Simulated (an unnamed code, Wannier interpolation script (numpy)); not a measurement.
**Strain and the Hall conductivities of YHg**

How sensitive is the Hall response of YHg to the lattice?

Method: PBE, plane waves, spinors with spin–orbit coupling; Wannier interpolation on the unnamed code's states.

### 1. Set-up

Symmetry: Pm-3m, No. 221, cubic system. The conventional cell has a = 3.680 Å, b = 3.680 Å, c = 3.680 Å, α = 90.00°, β = 90.00°, γ = 90.00°. Nearest to Y lie 8 Hg at 3.19 Å. Nearest to Hg lie 8 Y at 3.19 Å. Farther neighbours are not listed.

The cell is taken from the Crystallography Open Database. 

### 2. The state with spin–orbit coupling, the unnamed code

Without spin–orbit coupling the spin Hall conductivity of a non-magnetic crystal vanishes, so the run uses two-component states. It also sets the energy scale for the windows of the Wannier step. A path through the zone is solved too, as a test for the model.

The input, input.yaml:

```yaml
crystal:
  lattice:
    - [3.68, 0.0, 0.0]
    - [0.0, 3.68, 0.0]
    - [0.0, 0.0, 3.68]
  atoms:
    - { symbol: "Y", position: [0.5, 0.5, 0.5] }
    - { symbol: Hg, position: [0.0, 0.0, 0.0] }
kpoints:
  mp_grid: { grid: [6, 6, 6] }
  band_path:
    path:
      - [0.0, 0.0, 0.0]
      - [0.0, 0.5, 0.0]
      - [0.5, 0.5, 0.0]
      - [0.0, 0.0, 0.0]
      - [0.5, 0.5, 0.5]
      - [0.0, 0.5, 0.0]
    npoints: 15
scf:
  occupations: { method: fermi_dirac, width: 0.05 }
  n_extra_bands: 23
  max_iter: 120
hamiltonian:
  xc: pbe
magnetization:
  noncollinear: true
  spin_orbit: true
output:
  write_bands: true
  eigenvalues: true
checkpoint:
  write: ck
```

Launch:

```bash
dft run input.yaml --threads 4 --pin off --max-ram 9216MiB --backend cpu --events-out ev --progress --plain --runs-dir out
```

Numbers of over 12 decimals in the logs are rounded to 6 here.

What it wrote:

```text
scf.n_extra_bands = 23 over 31 filled bands (N_el = 31.0): the run solves 54 bands
Engine: dft, x86_64-unknown-linux-gnu
Pseudopotentials: kind: paw_fr
Pseudopotential: Y, paw_fr, valence charge 11, recommended cutoff 420 eV (normal), Y.paw#standard-fr
Pseudopotential: Hg, paw_fr, valence charge 20, recommended cutoff 420 eV (normal), Hg.paw#standard-fr
Functional definition: PBE
[...]
k-point 0: bands = [... 27 lower, 7.4932, 14.2108, 14.2108, 14.2108, 14.2108, 17.3103, 17.3103, 17.7036, ... 19 higher]
  k-point 1: bands = [... 27 lower, 7.4794, 13.8938, 13.8938, 14.1458, 14.1458, 16.0968, 16.0968, 16.5584, ... 19 higher]
  k-point 2: bands = [... 27 lower, 7.7472, 12.0631, 12.0631, 14.0097, 14.0097, 15.1495, 15.1495, 15.4873, ... 19 higher]
  k-point 19: bands = [... 27 lower, 11.4695, 12.0815, 12.0815, 12.1362, 12.1362, 12.1362, 12.1362, 18.8112, ... 19 higher]
[key lines of the parts left out:]
SCF converged after 8 iterations
Magnetization: |M| = 0.0000 μB,  M = (+0.0000, +0.0000, +0.0000) μB
Free energy (F): -17704.641878 eV
Fermi energy:    13.971763 eV
```

It took 6.2 s on 4 threads of Intel Xeon Platinum 8488C (Sapphire Rapids), shared host; peak memory 0.61 GiB.

This step gave:

```
Fermi energy : 13.97 eV
```

The run, held to time reversal, converged; its Fermi energy lies at 13.97 eV on this program's zero.

### 3. Wannier functions

The dense sums are done on a tight-binding model made from this coarse mesh. The frozen window covers the Fermi energy, where the model has to be best; the outer window reaches high to give the trial orbitals states to project on.

Trial orbitals: Y 5s, Y 5p, Y 4d, Hg 6s, Hg 6p and Hg 5d (36 spinor functions). The windows are counted from the Fermi energy of the run before: outer to 29.2 eV above it, frozen to 3.0 eV.

input.yaml, the sections that differ from step 2:

```yaml
kpoints:
  mp_grid: { grid: [6, 6, 6] }
checkpoint:
  read: ck
output:
  wannier:
    kmesh: [4, 4, 4]
    projections:
      - { species: "Y", l: s, shell: 5 }
      - { species: "Y", l: p, shell: 5 }
      - { species: "Y", l: d, shell: 4 }
      - { species: Hg, l: s, shell: 6 }
      - { species: Hg, l: p, shell: 6 }
      - { species: Hg, l: d, shell: 5 }
    seedname: w
    disentanglement: { window: [5.25, 43.13], frozen_window: [5.25, 16.97] }
# crystal, scf, hamiltonian, magnetization: as in step 2
```

What it wrote:

```text
Y: the file doesn't list 5p, so it is added from the neutral free atom; the dataset's partial waves leave at most 1.2e-3 of an orbital's norm unspanned inside its sphere
Hg: the file doesn't list 6p, so it is added from the neutral free atom; the dataset's partial waves leave at most 1.8e-3 of an orbital's norm unspanned inside its sphere
[...]
Crystal: 2 atoms, lattice volume = 49.836 Å³
[...]
k-point 0: bands = [... 27 lower, 7.4932, 14.2108, 14.2108, 14.2108, 14.2108, 17.3103, 17.3103, 17.7036, ... 19 higher]
  k-point 1: bands = [... 27 lower, 7.4794, 13.8938, 13.8938, 14.1458, 14.1458, 16.0968, 16.0968, 16.5584, ... 19 higher]
  k-point 2: bands = [... 27 lower, 7.7472, 12.0631, 12.0631, 14.0097, 14.0097, 15.1495, 15.1495, 15.4873, ... 19 higher]
  k-point 19: bands = [... 27 lower, 11.4695, 12.0816, 12.0816, 12.1362, 12.1362, 12.1362, 12.1362, 18.8111, ... 19 higher]
[key lines of the parts left out:]
SCF converged after 2 iterations
Magnetization: |M| = 0.0000 μB,  M = (+0.0000, +0.0000, +0.0000) μB
Free energy (F): -17704.641878 eV
Fermi energy:    13.971759 eV
```

Run time: 11 s. Hardware: 4 threads; peak memory 0.83 GiB.

The run warns that some states missed the solver's threshold; the test on the path below shows whether that reached the model.

The run wrote the overlaps, projections and energies for the next step.

### 4. Interpolation on dense meshes

Now the model is summed over the zone. Several meshes show the convergence; the finer ones use the symmetry of the state to skip equivalent points.

A script picks the subspace from the projections, lowers the spread by a short descent, and takes spin and orbital operators from the orthonormalised projections. Pairs of states closer than 0.02 eV are damped in the spin and orbital sums (the key broadening serves the optics alone). Meshes are rounded to multiples of the Wannier mesh, and the results are averaged over the point group, which imposes its zeros and equalities. The tops of the windows are set anew from the energies on the Wannier mesh. The key l_leaves_out drops the listed p shells from the orbital operator. 

The input, berry.in:

```
seed = w
model = projections
fermi_energy = 13.97176
temperature = 100
threads = 4
electrons = 15
meshes = 28 28 28  56 56 56  84 84 84
reduce_mesh = true
outer_window = 5.25 41.90
frozen_window = 5.25 16.97
subspace_iterations = 15
spread_steps = 150
start = atomic
l_leaves_out = 2 5  # p shells of the metals
broadening = 0.1
bands_file = bands.tsv
path = 0 0 0  0 0.5 0  0.5 0.5 0  0 0 0  0.5 0.5 0.5  0 0.5 0
check_window = 1.5
```

Launch:

```bash
python berry.py berry.in
```

What it wrote:

```text
Wannier interpolation of Berry-phase quantities

 bands 88, functions 36, k-points 64 (4 4 4), neighbours 6
 states in the outer window: 62 to 70; frozen: 16 to 22
 subspace: Omega_I = 37.9089 A^2 after 15 iterations; least singular value of the projections 8.97e-02; spread descent 149 steps; share on the trial orbitals 0.9887
 total spread 46.4901 A^2
   n      centre (A)                     spread (A^2)
   1    2.8225    1.8400    1.8399     1.6038
   2    0.8575    1.8400    1.8399     1.6038
   3    1.8399    1.8401    0.8575     1.6038
   4    1.8400    1.8400    0.8575     1.6038
   5    0.8575    1.8400    1.8401     1.6038
   6    2.8226    1.8401    1.8401     1.6038
[...]
sums are averaged over 96 operations of the point group (48 with time reversal)
 Fermi level of the model for 15 electrons at 100 K: 13.9300 eV (-42 meV from the typed one)

 bands on the path within 1.5 eV of the Fermi level: miss against the run's own, r.m.s. 25.0 meV, largest 83 meV (716 levels)
 model ready after 15 s

 anomalous Hall conductivity at the Fermi level (S/cm)
   mesh            T = 0: yz          zx          xy    |  T: yz          zx          xy       seconds   points summed
   28   28   28          0.0         0.0         0.0  |         0.0         0.0         0.0      14.5     21952
   56   56   56          0.0         0.0         0.0  |         0.0         0.0         0.0       5.2      7680
   84   84   84          0.0         0.0         0.0  |         0.0         0.0         0.0      12.2     18304
 mesh 28 28 28: spin Hall z:xy x:yz y:zx     320.8     320.8     320.8; orbital    1398.0    1398.0    1398.0; Nernst   0.000   0.000   0.000
 mesh 56 56 56: spin Hall z:xy x:yz y:zx     323.1     323.1     323.1; orbital    1395.4    1395.4    1395.4; Nernst   0.000   0.000   0.000
 mesh 84 84 84: spin Hall z:xy x:yz y:zx     323.4     323.4     323.4; orbital    1394.9    1394.9    1394.9; Nernst   0.000   0.000   0.000
 largest part removed by the averaging on the shifted mesh 28 28 28 (noise of model and mesh): ahc 0, shc 15, ohc 5

 at the Fermi level, T = 100 K: states below 15.000, density of states 1.894 /eV a cell
[...]
plasma energies xx yy zz (eV):    4.161    4.161    4.161
[...]
spin Hall conductivity ((hbar/e) S/cm); rows current, columns field
   x         0.0        0.0        0.0
             0.0        0.0      323.4
             0.0     -323.4        0.0
   y         0.0        0.0     -323.4
             0.0        0.0        0.0
           323.4        0.0        0.0
   z         0.0      323.4        0.0
          -323.4        0.0        0.0
             0.0        0.0        0.0
 orbital (atom-centred) Hall conductivity ((hbar/e) S/cm); rows current, columns field
   x         0.0        0.0        0.0
             0.0        0.0     1394.9
             0.0    -1394.9        0.0
   y         0.0        0.0    -1394.9
             0.0        0.0        0.0
          1394.9        0.0        0.0
   z         0.0     1394.9        0.0
         -1394.9        0.0        0.0
             0.0        0.0        0.0
[...]
done after 47 s
```

Elapsed: 48 s, on 4 threads; peak memory 0.32 GiB; 2.5 min of CPU time.

Counting electrons on the dense mesh moves the Fermi energy by -42 meV from the typed one; the mesh and smearing of the self-consistent run and the miss of the model all enter. All sums of the script use the moved value.

The model follows the run's bands within 1.5 eV of the Fermi energy to 25 meV r.m.s. and 83 meV at worst, inside the 50 and 400 meV that were set as limits.

On the meshes from coarse to fine the spin Hall component z:xy at 100 K reads 321, 323 and 323 (hbar/e) S/cm. The last step changes it by under 1 %, so at the Fermi energy the sum has settled for this model.

T = 100 K, mesh [84, 84, 84]. Spin Hall conductivity, z:xy = x:yz = y:zx against shift of the Fermi energy, zero at the neutral filling:

```tsv
shift of the Fermi energy (eV)	spin Hall conductivity, z:xy = x:yz = y:zx ((hbar/e) S/cm)
-1.50	-6.5
-1.40	-33.9
-1.35	-49.2
-1.25	-87.1
-1.20	-98.2
-1.10	-113
-1.00	-116
-0.95	-111
-0.85	-82.7
-0.75	-36.5
-0.70	-12.1
-0.60	43.6
-0.55	74.9
-0.45	152
-0.35	250
-0.30	272
-0.20	310
-0.10	343
-0.05	348
0.00	323
0.05	239
0.10	99.6
0.20	-29.7
0.30	25.9
0.35	39
0.45	98.1
0.55	212
0.60	95.6
0.70	17.1
0.75	-6.5
0.85	-81.8
0.95	-186
1.00	-225
1.10	-287
1.20	-336
1.25	-361
1.35	-572
1.40	-624
1.50	-390
```

### 5. SCF on spinors, the unnamed code

The cell is changed (axial strain +0.080, counted from the unstrained cell), and the chain is run anew.

The cell differs from the one that the last finished run ended in (a 3.680 → 3.541 Å, b 3.680 → 3.541 Å, c 3.680 → 3.974 Å).

input.yaml, the sections that differ from step 3:

```yaml
crystal:
  lattice:
    - [3.54108165, 0.0, 0.0]
    - [0.0, 3.54108165, 0.0]
    - [0.0, 0.0, 3.9744]
  atoms:
    - { symbol: "Y", position: [0.5, 0.5, 0.5] }
    - { symbol: Hg, position: [0.0, 0.0, 0.0] }
kpoints:
  mp_grid: { grid: [6, 6, 5] }
  band_path:
    path:
      - [0.0, 0.0, 0.0]
      - [0.0, 0.5, 0.0]
      - [0.5, 0.5, 0.0]
      - [0.0, 0.0, 0.0]
      - [0.0, 0.0, 0.5]
      - [0.0, 0.5, 0.5]
    npoints: 15
output:
  write_bands: true
  eigenvalues: true
checkpoint:
  write: ck
# scf, hamiltonian, magnetization: as in step 3
```

Launch:

```bash
dft run input.yaml --threads 4 --pin off --max-ram 9216MiB --backend cpu --events-out ev --progress --plain --runs-dir out
```

What it wrote:

```text
[...]
Crystal: 2 atoms, lattice volume = 49.836 Å³
Basis set: ecut = 420 eV, 969 PW (Γ)
Bands: 54, of which v1, the nominal top of the filled ones, is band 31 counted from 1 (30 counted from 0)
Symmetry: 16 space group operations + 16 with time reversal
[...]
k-points: 30 of 180
Projection manifold: j_resolved (fully-relativistic pseudo-atomic orbitals)
[...]
k-point 0: bands = [... 27 lower, 7.5565, 14.0023, 14.0023, 14.2126, 14.2126, 16.6196, 16.6196, 17.6076, ... 19 higher]
  k-point 1: bands = [... 27 lower, 7.5634, 13.0843, 13.0843, 13.8915, 13.8915, 16.1740, 16.1740, 16.6340, ... 19 higher]
  k-point 2: bands = [... 27 lower, 8.0428, 10.7256, 10.7256, 13.7110, 13.7110, 15.4025, 15.4025, 15.7354, ... 19 higher]
  k-point 29: bands = [... 27 lower, 11.0794, 11.8944, 11.8944, 12.3594, 12.3594, 13.1909, 13.1909, 17.4753, ... 19 higher]
[key lines of the parts left out:]
SCF converged after 8 iterations
Magnetization: |M| = 0.0000 μB,  M = (+0.0000, +0.0000, +0.0000) μB
Free energy (F): -17704.609538 eV
Fermi energy:    13.798146 eV
```

The job ended after 6.6 s (4 threads; peak memory 0.61 GiB; 22 s of CPU time).

Read from the output:

```
Fermi energy : 13.80 eV
```

The run, held to time reversal, converged; its Fermi energy lies at 13.80 eV on this program's zero.

### 6. The Wannier set

The Wannier step is made anew for this run.

Trial orbitals: Y 5s, Y 5p, Y 4d, Hg 6s, Hg 6p and Hg 5d (36 spinor functions). The windows are counted from the Fermi energy of the run before: outer to 29.2 eV above it, frozen to 3.0 eV.

input.yaml, the sections that differ from step 5:

```yaml
kpoints:
  mp_grid: { grid: [6, 6, 5] }
checkpoint:
  read: ck
output:
  wannier:
    kmesh: [4, 4, 4]
    projections:
      - { species: "Y", l: s, shell: 5 }
      - { species: "Y", l: p, shell: 5 }
      - { species: "Y", l: d, shell: 4 }
      - { species: Hg, l: s, shell: 6 }
      - { species: Hg, l: p, shell: 6 }
      - { species: Hg, l: d, shell: 5 }
    seedname: w
    disentanglement: { window: [5.25, 42.96], frozen_window: [5.25, 16.8] }
# crystal, scf, hamiltonian, magnetization: as in step 5
```

What it wrote:

```text
[...]
Crystal: 2 atoms, lattice volume = 49.836 Å³
Basis set: ecut = 420 eV, 969 PW (Γ)
Bands: 54, of which v1, the nominal top of the filled ones, is band 31 counted from 1 (30 counted from 0)
Symmetry: 16 space group operations + 16 with time reversal
[...]
k-points: 30 of 180
Projection manifold: j_resolved (fully-relativistic pseudo-atomic orbitals)
[...]
k-point 0: bands = [... 27 lower, 7.5565, 14.0023, 14.0023, 14.2126, 14.2126, 16.6196, 16.6196, 17.6076, ... 19 higher]
  k-point 1: bands = [... 27 lower, 7.5633, 13.0843, 13.0843, 13.8915, 13.8915, 16.1741, 16.1741, 16.6341, ... 19 higher]
  k-point 2: bands = [... 27 lower, 8.0427, 10.7256, 10.7256, 13.7110, 13.7110, 15.4025, 15.4025, 15.7354, ... 19 higher]
  k-point 29: bands = [... 27 lower, 11.0794, 11.8944, 11.8944, 12.3594, 12.3594, 13.1909, 13.1909, 17.4754, ... 19 higher]
[key lines of the parts left out:]
SCF converged after 2 iterations
Magnetization: |M| = 0.0000 μB,  M = (+0.0000, +0.0000, +0.0000) μB
Free energy (F): -17704.609538 eV
Fermi energy:    13.798163 eV
```

It took 16 s on 4 threads; peak memory 0.84 GiB; 53 s of CPU time.

The run warns that some states missed the solver's threshold; the test on the path below shows whether that reached the model.

The run wrote the overlaps, projections and energies for the next step.

### 7. Interpolation on dense meshes

The script again builds its own model from the overlaps and sums it.

The input, berry.in:

```
seed = w
model = projections
fermi_energy = 13.79815
temperature = 100
threads = 4
electrons = 15
meshes = 20 20 20  44 44 44  68 68 68
reduce_mesh = true
outer_window = 5.25 41.98
frozen_window = 5.25 16.80
subspace_iterations = 15
spread_steps = 150
start = atomic
l_leaves_out = 2 5  # p shells of the metals
broadening = 0.05
bands_file = bands.tsv
path = 0 0 0  0 0.5 0  0.5 0.5 0  0 0 0  0 0 0.5  0 0.5 0.5
check_window = 1.5
```

Launch:

```bash
python berry.py berry.in
```

What it wrote:

```text
Wannier interpolation of Berry-phase quantities

 bands 88, functions 36, k-points 64 (4 4 4), neighbours 6
 states in the outer window: 62 to 70; frozen: 18 to 22
 subspace: Omega_I = 38.1020 A^2 after 15 iterations; least singular value of the projections 8.74e-02; spread descent 150 steps; share on the trial orbitals 0.9894
 total spread 47.1077 A^2
   n      centre (A)                     spread (A^2)
   1    0.9612    1.9680    1.9873     1.6490
   2    2.5785    1.5662    1.9871     1.6497
   3    1.7699    1.7720    3.0476     1.5694
   4    1.7710    1.7691    0.9269     1.5695
   5    2.5422    2.0881    1.9873     1.6593
   6    0.9964    1.4597    1.9872     1.6586
[...]
sums are averaged over 32 operations of the point group (16 with time reversal)
 Fermi level of the model for 15 electrons at 100 K: 13.8904 eV (+92 meV from the typed one)

 bands on the path within 1.5 eV of the Fermi level: miss against the run's own, r.m.s. 18.7 meV, largest 85 meV (718 levels)
 model ready after 15 s

 anomalous Hall conductivity at the Fermi level (S/cm)
   mesh            T = 0: yz          zx          xy    |  T: yz          zx          xy       seconds   points summed
   20   20   20          0.0         0.0         0.0  |         0.0         0.0         0.0       5.6      8000
   44   44   44          0.0         0.0         0.0  |         0.0         0.0         0.0       5.5      8064
   68   68   68          0.0         0.0         0.0  |         0.0         0.0         0.0      17.3     25920
 mesh 20 20 20: spin Hall z:xy x:yz y:zx     256.7     265.4     230.0; orbital    1340.1    1323.7    1790.2; Nernst   0.000   0.000   0.000
 mesh 44 44 44: spin Hall z:xy x:yz y:zx     295.3     276.8     242.1; orbital    1345.7    1333.7    1793.3; Nernst   0.000   0.000   0.000
 mesh 68 68 68: spin Hall z:xy x:yz y:zx     279.4     269.9     236.7; orbital    1347.5    1334.1    1788.9; Nernst   0.000   0.000   0.000
 largest part removed by the averaging on the shifted mesh 20 20 20 (noise of model and mesh): ahc 2, shc 20, ohc 19

 at the Fermi level, T = 100 K: states below 14.996, density of states 2.208 /eV a cell
[...]
plasma energies xx yy zz (eV):    4.202    4.202    4.682
[...]
spin Hall conductivity ((hbar/e) S/cm); rows current, columns field
   x         0.0        0.0        0.0
             0.0        0.0      269.9
             0.0     -236.7        0.0
   y         0.0        0.0     -269.9
             0.0        0.0        0.0
           236.7        0.0        0.0
   z         0.0      279.4        0.0
          -279.4        0.0        0.0
             0.0        0.0        0.0
 orbital (atom-centred) Hall conductivity ((hbar/e) S/cm); rows current, columns field
   x         0.0        0.0        0.0
             0.0        0.0     1334.1
             0.0    -1788.9        0.0
   y         0.0        0.0    -1334.1
             0.0        0.0        0.0
          1788.9        0.0        0.0
   z         0.0     1347.5        0.0
         -1347.5        0.0        0.0
             0.0        0.0        0.0
[...]
done after 44 s
```

Run time: 44 s. Hardware: 4 threads; peak memory 0.33 GiB; 2.3 min of CPU time.

Counting electrons on the dense mesh moves the Fermi energy by +92 meV from the typed one; the mesh and smearing of the self-consistent run and the miss of the model all enter. All sums of the script use the moved value.

The model follows the run's bands within 1.5 eV of the Fermi energy to 19 meV r.m.s. and 85 meV at worst, inside the 50 and 400 meV that were set as limits.

On the meshes from coarse to fine the spin Hall component z:xy at 100 K reads 257, 295 and 279 (hbar/e) S/cm. The last step changes it by about 6 %.

[end of part 1 of 2]

[Logs and program files are shortened in this print: banners, set-up blocks, solver, clock and traceback lines can be left out without a mark of their own.]

[Logs are printed without paths, hosts, clocks, repeated set-up lines and the standing remarks that a program may print on its own settings, such as how far it seeks lower states.]

[Hosts, paths, dates, database ids (printed as entryN), source tags and the programs' standing remarks are cut or masked in the printed files.]

[Where a cell is said to come from a database of computed structures, the database is the Materials Project.]

[Lattice constants of own cells that a recipe calls measured were typed without a cited source.]
